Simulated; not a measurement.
# V_K in KCl (Fm-3m), charge +1, part 2 of 2

One charge state (+1) of a vacancy in KCl (Fm-3m), run in a cell of 54 host atoms with 1 K taken out.

Plane-wave PAW DFT, PBEsol; relaxation and single points of a defect supercell at fixed charge in a uniform background.

So far: Starting point; Relaxing the atoms, PBEsol.

## (3) Single point

Level of this step: plane-wave PAW DFT, PBEsol; single point of a charged defect supercell on the structure relaxed with PBEsol.

The relaxed structure is kept and the sampling changed to a 2×2×2 shifted mesh. This run also reports how far each state near the gap is spread, and the spin density at the nuclei.

The sampling is now a 2×2×2 shifted mesh.

Contents of qp1_M2.point/input.yaml:

```yaml
crystal:
  checkpoint: "../qp1_M2.relax.run"
  host: checkpoint
total_charge: 1
basis:
  ecutwfc: 420
  xc_grid: 2
hamiltonian:
  xc: pbesol
kpoints:
  mp_grid: { grid: [2, 2, 2], shift: [0.5, 0.5, 0.5] }
magnetization:
  spin_polarized: true
  initial_magnetization: 2
  spin_locking: { lock_magnetization: hard }
scf:
  occupations: { method: fermi_dirac, width: 0.01 }
  max_iter: 80
output:
  forces: true
  eigenvalues: true
  charged_corrections:
    epsilon: 2.38
    static_epsilon: 5.25
    defect_position: [0.666667, 0.666667, 0.333333]
  eigenstates: { localisation: true }
  populations: true
  efg: {}
  band_densities: [{ bands: [v1, v1] }, { bands: [c1, c1] }]
  write_density: true
  write_potential: true
  volumetric_format: npy
  elf: true
checkpoint:
  read: "../qp1_M2.relax.run"
  write: "../qp1_M2.point.run"
  compress: false
  write_wavefunctions: false
  write_every: 100000
```

The run is started by

```sh
dft run input.yaml --threads 4 --pin off --max-ram 14131MiB --backend cpu --events-out ev --progress --plain --runs-dir out
```

Numbers of over 12 decimals in the logs are rounded to 6 here.

The program printed:

```text
[...]
crystal.checkpoint: the structure is that of <dir>, a `relax` run, at its step 4: its result, under pbesol at a charge of 1 e; 53 atoms read, 0 with a starting moment; crystal.structure_sha256 for this input is
[...]
Crystal: 53 atoms, lattice volume = 1642.389 Å³
Basis set: ecut = 420 eV, 32143 PW (Γ), exchange–correlation on 180×180×180 points (8 copies of the dense FFT grid, shifted against one another)
Bands: 265, of which v1, the nominal top of the filled ones, is band 211 counted from 1 (210 counted from 0)
Symmetry: 1 space group operations
[...]
k-points: 4 of 8 (time reversal used)
[...]
Starting moments: Σ|m| = 2 μB on 53 of 53 sites; this step starts from the density that it was given
[...]
SCF iter   1: F=—  HF=-68159.322986 eV  |F-HF|=—  |Δ(HF+E_count)|=         —  Δρ=1.80e-3 (↑2.48e-5 ↓1.80e-3)  dr2=9.74e-2  dr2_m=1.23e-2  M=2.000 μB ∫|m|=2.042 μB  β_m=0.30  ethr=2.28e-5  ⟨swp⟩=14.1  Hψ=17012  notcnv=0  defer=17
[...]
spin=Collinear: Kerker preconditioning applied to the charge; magnetization (m = ρ↑ − ρ↓) channel mixes plain (no charge-response kernel on spin).
SCF iter   2: F=—  HF=-68159.318766 eV  |F-HF|=—  |Δ(HF+E_count)|=   4.22e-3  Δρ=9.13e-4 (↑9.14e-5 ↓9.13e-4)  dr2=1.32e-2  dr2_m=3.27e-3  M=2.000 μB ∫|m|=2.037 μB  β_m=0.38  ethr=2.28e-5  ⟨swp⟩=1.0  Hψ=2440  notcnv=0  defer=18
[...]
SCF iter  22: F=-68159.314659 eV  HF=-68159.314659 eV  |F-HF|=1.89e-9  |Δ(HF+E_count)|=   1.06e-9  Δρ=1.90e-7 (↑1.18e-7 ↓1.90e-7)  dr2=1.29e-9  dr2_m=2.03e-10  M=2.000 μB ∫|m|=2.035 μB  ethr=3.75e-12  ⟨swp⟩=5.5  Hψ=8251  notcnv=0
SCF 1 converged in 22 iterations: F = -68159.314659 eV  dr2 = 1.29e-9
[...]
SCF converged after 22 iterations
Stability checked in part: among states of this total moment the steps that led to this state did not find it unstable. No probe was made; neither looks for a lower state of another moment (fixed_total_moment; see scf.lower_state_search)
Magnetization: 2.0000 μB (212.0000 up, 210.0000 down)
Absolute magnetization: 2.0351 μB (∫|ρ↑−ρ↓|, with the PAW one-centre terms)
[...]
Per-site moments (μB) at R_I (Å): [(0.00144918, 1.244071), (0.054507, 1.288547), (9.495150930918211e-5, 1.285135), [... 50 left out ...]
Free energy (F): -68159.314659 eV
[...]
Internal energy: -68159.296846 eV  (E = F + TS)
E sigma→0 (E₀):  -68159.305753 eV
Entropy (-TS):   -0.017813 eV (-0.336 meV/atom)
Fermi energy:    0.656848 (↑ 3.374540, ↓ 0.655824) eV
[...]
--- Forces (eV/Å), atoms counted from 1 ---
  atom   1  K     -0.00470019    -0.00641090     0.01842881
  atom   2  Cl    -0.00040743     0.00010003    -0.00365787
  [... 18 atoms left out ...]
  atom  21  K      0.00777024    -0.00855392    -0.00028466
  [... 6 atoms left out ...]
  atom  28  Cl    -0.00167778    -0.00379994    -0.00006892
  [... 3 atoms left out ...]
  atom  32  Cl    -0.00004612    -0.00050751     0.00124114
  [... 1 atom left out ...]
  atom  34  Cl     0.00186740    -0.00043103     0.00276915
  atom  35  K      0.00443476    -0.00095976    -0.00964175
  [... 8 atoms left out ...]
  atom  44  Cl    -0.00178863    -0.00411747    -0.00163511
  [... 1 atom left out ...]
  atom  46  Cl     0.00234671     0.00335638     0.00182840
  atom  47  K      0.00140637     0.00911600    -0.00956828
  [... 2 atoms left out ...]
  atom  50  Cl     0.00037128    -0.00168323     0.00157594
  [... 1 atom left out ...]
  atom  52  K     -0.00027102     0.00409028     0.00095026
  [... 1 atom left out ...]
  max |Σ_I F_I| component: 4.87e-6 eV/Å
--- PAW observables at the nuclei: V_zz in 10²¹ V/m², potentials from the cell's mean, atoms counted from 1 ---
  [... 40 lines on atoms farther from the defect left out ...]
  atom  21  K  V_zz =    -0.121661   η = 0.8241   by run symmetry: allowed
            electrostatic potential = -2062.442724 V   contact ρ = 34665.431050 e/Å³   contact ρ_s (e/Å³): all electrons -0.015360, valence -0.014881
  [... 12 lines on atoms farther from the defect left out ...]
  atom  28  Cl V_zz =    +3.428020   η = 0.0683   by run symmetry: allowed
[...]
atom  32  Cl V_zz =    +3.430721   η = 0.0664   by run symmetry: allowed
[...]
atom  34  Cl V_zz =    +3.420005   η = 0.0683   by run symmetry: allowed
[...]
atom  35  K  V_zz =    -0.128054   η = 0.6434   by run symmetry: allowed
[...]
atom  44  Cl V_zz =    +3.426731   η = 0.0693   by run symmetry: allowed
[...]
atom  46  Cl V_zz =    +3.447075   η = 0.0670   by run symmetry: allowed
[...]
atom  47  K  V_zz =    -0.123396   η = 0.6898   by run symmetry: allowed
[...]
atom  50  Cl V_zz =    +3.409816   η = 0.0671   by run symmetry: allowed
[...]
atom  52  K  V_zz =    -0.117908   η = 0.5845   by run symmetry: allowed
[...]
--- Charged-cell corrections in eV (Makov–Payne, q = +1.000 e, ε = 2.380 of the electrons, 5.250 with the ions) ---
[...]
E_corr1          = +0.740558  (monopole, q²α_M/2εL)
  F Makov-Payne    = n/a  (the rows are of the electrons' constant alone; dft place-levels tells what screens the charge)
[...]
--- Band table (eV; the first three rows and the last of 8) ---
[...]
[... further k-points left out ...]
--- Löwdin populations: 53 sites ---
  site symbol       q [e]    m [muB]
     0      K      8.2390    -0.0005
     1     Cl      7.6538     0.0604
  [... 18 atoms left out ...]
    20      K      8.2325    -0.0009
  [... 6 atoms left out ...]
    27     Cl      7.5907     0.1571
  [... 3 atoms left out ...]
    31     Cl      7.5908     0.1570
  [... 1 atom left out ...]
    33     Cl      7.5910     0.1567
    34      K      8.2326    -0.0009
  [... 8 atoms left out ...]
    43     Cl      7.5909     0.1569
  [... 1 atom left out ...]
    45     Cl      7.5905     0.1573
    46      K      8.2326    -0.0009
  [... 2 atoms left out ...]
    49     Cl      7.5911     0.1566
  [... 1 atom left out ...]
    51      K      8.2326    -0.0009
  [... 1 atom left out ...]
  spilling = 0.003473 (of n_electrons = 422.000000)
--- Band densities, each state counted as filled ---
  window                                       electrons  max residual (eV)  cut levels
  bands: [v1, v1]                    1.000000 + 1.000000             1.4e-7           2
  bands: [c1, c1]                    1.000000 + 1.000000             1.4e-7           2
```

Run time: 8.2 min. Hardware: 4 threads of Arm Neoverse V2, shared host; peak memory 7.9 GiB; 31 min of CPU time.

Under PBEsol at a 2×2×2 shifted mesh the largest force component on this structure is 0.02 eV/Å.

From eigenstates.tsv, first k-point; energies on the run's zero. The participation number counts the atoms that a state is spread over, of 53; bands count from 0.

| spin | band | energy (eV) | occupation | participation | largest share on | share |
| --- | --- | --- | --- | --- | --- | --- |
| down | 204 | 0.545 | 1.00 | 22.9 | Cl12 | 0.06 |
| down | 205 | 0.569 | 1.00 | 21.2 | Cl32 | 0.08 |
| down | 206 | 0.569 | 1.00 | 21.2 | Cl28 | 0.08 |
| down | 207 | 0.634 | 0.90 | 25.9 | Cl34 | 0.06 |
| down | 208 | 0.638 | 0.85 | 7.6 | Cl50 | 0.23 |
| down | 209 | 0.639 | 0.85 | 7.6 | Cl46 | 0.20 |
| down | 210 | 0.704 | 0.01 | 25.1 | Cl46 | 0.08 |
| down | 211 | 0.704 | 0.01 | 25.1 | Cl28 | 0.07 |
| down | 212 | 6.117 | 0.00 | 52.8 | K3 | 0.02 |
| down | 213 | 7.212 | 0.00 | 52.6 | K5 | 0.02 |
| down | 214 | 7.494 | 0.00 | 50.6 | K43 | 0.03 |
| up | 206 | 0.489 | 1.00 | 25.3 | Cl53 | 0.07 |
| up | 207 | 0.495 | 1.00 | 24.6 | Cl50 | 0.07 |
| up | 208 | 0.495 | 1.00 | 24.6 | Cl34 | 0.08 |
| up | 209 | 0.574 | 1.00 | 27.4 | Cl53 | 0.05 |
| up | 210 | 0.635 | 1.00 | 28.0 | Cl51 | 0.05 |
| up | 211 | 0.635 | 1.00 | 28.0 | Cl51 | 0.05 |
| up | 212 | 6.106 | 0.00 | 52.8 | K3 | 0.02 |
| up | 213 | 7.199 | 0.00 | 52.6 | K5 | 0.02 |
| up | 214 | 7.488 | 0.00 | 50.7 | K43 | 0.03 |
| up | 215 | 7.488 | 0.00 | 50.6 | K11 | 0.03 |
| up | 216 | 7.499 | 0.00 | 49.6 | K5 | 0.03 |

Valence electrons by atom (Löwdin), nearest atoms first, with the excess over far atoms of the same element, which can also hold differences between inequivalent host sites (the log counts sites from 0):

| atom | distance from the centre (Å) | electrons | excess |
| --- | --- | --- | --- |
| Cl34 | 3.26 | 7.591 | -0.064 |
| Cl46 | 3.26 | 7.591 | -0.064 |
| Cl28 | 3.26 | 7.591 | -0.064 |
| Cl32 | 3.27 | 7.591 | -0.064 |
| Cl50 | 3.27 | 7.591 | -0.064 |
| Cl44 | 3.27 | 7.591 | -0.064 |
| K47 | 4.36 | 8.233 | -0.005 |
| K35 | 4.36 | 8.233 | -0.005 |

The largest moments in the atoms' spheres: Cl46 0.14, Cl28 0.14, Cl32 0.14, Cl44 0.14, Cl34 0.14, Cl50 0.14 μB.

Isotropic hyperfine couplings from the contact spin densities (Fermi contact term with core polarisation, no dipolar part), the largest:

| atom | isotope | distance from the centre (Å) | contact spin density (e/Å³) | A (MHz) |
| --- | --- | --- | --- | --- |
| Cl46 | 35Cl | 3.26 | 0.0260 | 0.8 |
| Cl28 | 35Cl | 3.26 | 0.0258 | 0.8 |
| Cl32 | 35Cl | 3.27 | 0.0258 | 0.8 |
| Cl44 | 35Cl | 3.27 | 0.0258 | 0.8 |
| Cl34 | 35Cl | 3.26 | 0.0258 | 0.8 |
| Cl50 | 35Cl | 3.27 | 0.0258 | 0.8 |
| Cl6 | 35Cl | 9.36 | 0.0118 | 0.4 |
| Cl12 | 35Cl | 6.97 | 0.0115 | 0.4 |
| Cl18 | 35Cl | 6.97 | 0.0114 | 0.4 |
| Cl24 | 35Cl | 6.98 | 0.0114 | 0.4 |

Spin density in the ac plane at fractional y = 0.667, through the centre, with atoms of K within 0.45 Å of it.

Ten even steps from '0' (-0.75 × 1e-4 e/Å³) to '9' (3.02 × 1e-4 e/Å³), each cell a mean:
```
4531111111123432111111123442110001122
2221122322112221112232211222112232211
1111112333211111111233211111111244321
0122111123210122211123210012211123321
0123321112211123321112210012332111211
1123332111111123433211111112333211111
2111222211232211222111233211222211233
2221111111343221000001243321111111233
3431111111122452100000123442111111122
2221122332112343113443212332112232211
1111112343210011113698521111001234321
0122111233200013322479742123210023321
1123321112110025774334532247752001211
1123332111111014898532221237996210121
2112222111333212356532111123565311233
3321100111342332112221111111222111353
3431111111123453112332211111223321133
2321122222112332113687421111235775211
0111112333211111002589742222224798510
0122111222211122100136642246643356420
0123321111111123321001221147985212210
0123432111111123332111121124776311221
2112222112332211222211344311222211354
2321111111342321111111243331000001243
```
Columns run along a (13.2 Å), rows up along c (13.2 Å). Atoms in or near the plane, at fractional coordinates: K at (0.00, 0.00), K at (0.00, 0.33), K at (0.00, 0.67), K at (0.33, 0.00), K at (0.34, 0.33), K at (0.34, 0.66), K at (0.67, 0.00), K at (0.67, 0.66).

ELF in the ac plane at fractional y = 0.667, through the centre, with atoms of K within 0.45 Å of it. It is the smooth field of the valence electrons, not physical close to the nuclei.

Values, 13 rows by 16 columns, each cell a mean:
```
0.82 0.53 0.03 0.05 0.37 0.78 0.78 0.11 0.05 0.17 0.69 0.83 0.31 0.04 0.08 0.57
0.14 0.10 0.03 0.15 0.07 0.10 0.17 0.03 0.10 0.12 0.05 0.16 0.06 0.05 0.15 0.04
0.03 0.12 0.08 0.02 0.08 0.04 0.08 0.12 0.02 0.07 0.06 0.04 0.14 0.04 0.05 0.10
0.58 0.11 0.07 0.12 0.74 0.69 0.23 0.07 0.04 0.60 0.76 0.38 0.07 0.04 0.37 0.80
0.80 0.53 0.02 0.04 0.59 0.77 0.77 0.10 0.02 0.38 0.78 0.83 0.26 0.02 0.15 0.74
0.42 0.30 0.03 0.15 0.08 0.36 0.48 0.09 0.08 0.07 0.26 0.49 0.18 0.06 0.13 0.12
0.02 0.08 0.04 0.04 0.04 0.01 0.04 0.04 0.02 0.05 0.01 0.02 0.06 0.02 0.05 0.03
0.31 0.09 0.10 0.09 0.57 0.48 0.10 0.09 0.03 0.00 0.00 0.02 0.09 0.04 0.30 0.60
0.79 0.36 0.02 0.07 0.73 0.76 0.68 0.06 0.01 0.00 0.00 0.00 0.01 0.01 0.32 0.81
0.69 0.46 0.03 0.10 0.16 0.60 0.67 0.12 0.06 0.05 0.00 0.00 0.01 0.05 0.06 0.35
0.03 0.05 0.02 0.10 0.06 0.02 0.05 0.03 0.05 0.06 0.01 0.02 0.03 0.02 0.07 0.02
0.12 0.12 0.10 0.06 0.31 0.20 0.07 0.14 0.03 0.27 0.32 0.07 0.10 0.03 0.19 0.36
0.75 0.21 0.03 0.13 0.81 0.78 0.44 0.04 0.03 0.63 0.80 0.67 0.09 0.02 0.41 0.83
```
Columns run along a (13.2 Å), rows up along c (13.2 Å). Atoms in or near the plane, at fractional coordinates: K at (0.00, 0.00), K at (0.00, 0.33), K at (0.00, 0.67), K at (0.33, 0.00), K at (0.34, 0.33), K at (0.34, 0.66), K at (0.67, 0.00), K at (0.67, 0.66).

ELF of down spins in the ac plane at fractional y = 0.667, through the centre, with atoms of K within 0.45 Å of it. It is the smooth field of the valence electrons, not physical close to the nuclei.

Ten even steps from '0' (0.00) to '9' (0.87), each cell a mean:
```
9996100002799999300000599999500000389
8985100110147998300110026898400010025
1221000121001222000122000122100022100
0000000011000000000011000000000001100
0001100000000001110000000001110000000
2001210002443100110002443100121001454
9620000017999740000016999851000004899
8983000016998995000005998896100003898
8997100001798899300001699899500000389
8996100110148998400000047999500010026
1221000121001233100011000233100022100
0000000011000000000001000000000001100
0001100000000000100000000000110000000
2001210003553100110000000000110002454
9620000027999840000000000000000005999
8983000016997996100000000000000003898
8996100001699999300000000000000000489
8996100110047998300000000000000000026
1221000121000222000011000000000011000
0000000011000000000000000000000000000
0001100000000001110000000000110000000
2001210013553100110003564200110002565
9620000027999840000016999961000005999
8983000016997995000004997897200003898
```
Columns run along a (13.2 Å), rows up along c (13.2 Å). Atoms in or near the plane, at fractional coordinates: K at (0.00, 0.00), K at (0.00, 0.33), K at (0.00, 0.67), K at (0.33, 0.00), K at (0.34, 0.33), K at (0.34, 0.66), K at (0.67, 0.00), K at (0.67, 0.66).

From the caveats of place-levels on the PBEsol run of this state at a 2×2×2 shifted mesh, each cut to its opening words:

- charge +1 (2 μB): it parts from the run at its places by a charge that spreads by about 4.5 Å along one vector (1.9 Å or more is wide), by its potential at epsilon 2.38, taken [...]
- charge +1 (2 μB): a band-filling correction moves a carrier to the host's band edge, which changes its energy by -0.203 eV
- charge +1 (2 μB): its alignment with the host at atomic sites is doubtful: the cell is too small to show whether the defect's potential has decayed: take a larger one

## (4) Outcome

```json
{
  "charge": "+1",
  "total moment": "2.00 μB, locked in the input",
  "energy gained in the first finished relaxation of this state as set up": "0.20 eV, from the randomly displaced start",
  "largest displacement from the ideal sites": "0.14 Å",
  "atoms nearest to the centre": "Cl 3.26, Cl 3.26, Cl 3.26, Cl 3.27, Cl 3.27, Cl 3.27 Å",
  "states at the filling edge": "filled in part",
  "largest moment in an atom's sphere": "0.14 μB on Cl46; 5 others come within a tenth of that"
}
```

At charge +1 the cell relaxes by 0.20 eV from its start (a figure that depends in part on that start) in its first finished relaxation; after the last one (PBEsol) atoms stand up to 0.14 Å from the ideal sites. place-levels (PBEsol) holds charge +1 at 2 μB (lowest) and 0 μB (0.00 eV over the lowest), and puts (+1/0) at 0.00 eV (with band filling) above the valence top, with a gap of 5.10 eV. The energy fell by 0.195 eV from the randomly displaced start; against the sites as typed, Cl28 ends farthest off, by 0.14 Å, once the mean shift is taken out. Against a neutral run at the same places, place-levels reads the difference in charge as wide (4.48 Å where it is widest against the cell, wide from 1.87 Å); the carrier so read can be that of either run. Under PBEsol at a 2×2×2 shifted mesh, some levels at the filling edge are filled in part, under a smearing of 0.01 eV. Under PBEsol at a 2×2×2 shifted mesh, the place-levels run that reads this state adds a band-filling term of -0.20 eV, which it does where it finds carriers beyond a band edge of the host. Under PBEsol the spin or a carrier reads as spread out; as far as it is, those hyperfine couplings shrink as the cell grows and aren't those of a centre alone. Keep in mind: PBEsol makes the gap too small and tends to spread out bound carriers.

[Logs are printed without paths, hosts, clocks, repeated set-up lines and the standing remarks that a program may print on its own settings, such as how far it seeks lower states.]

[Hosts, paths, dates, database ids (printed as entryN), source tags and the programs' standing remarks are cut or masked in the printed files.]

[A defect's name tells the site on which it was built; relaxed atoms can leave that site.]

[For some hosts the program warned that the k-mesh of the response run may be too coarse for force constants and the static dielectric constant; such warnings are not shown here.]
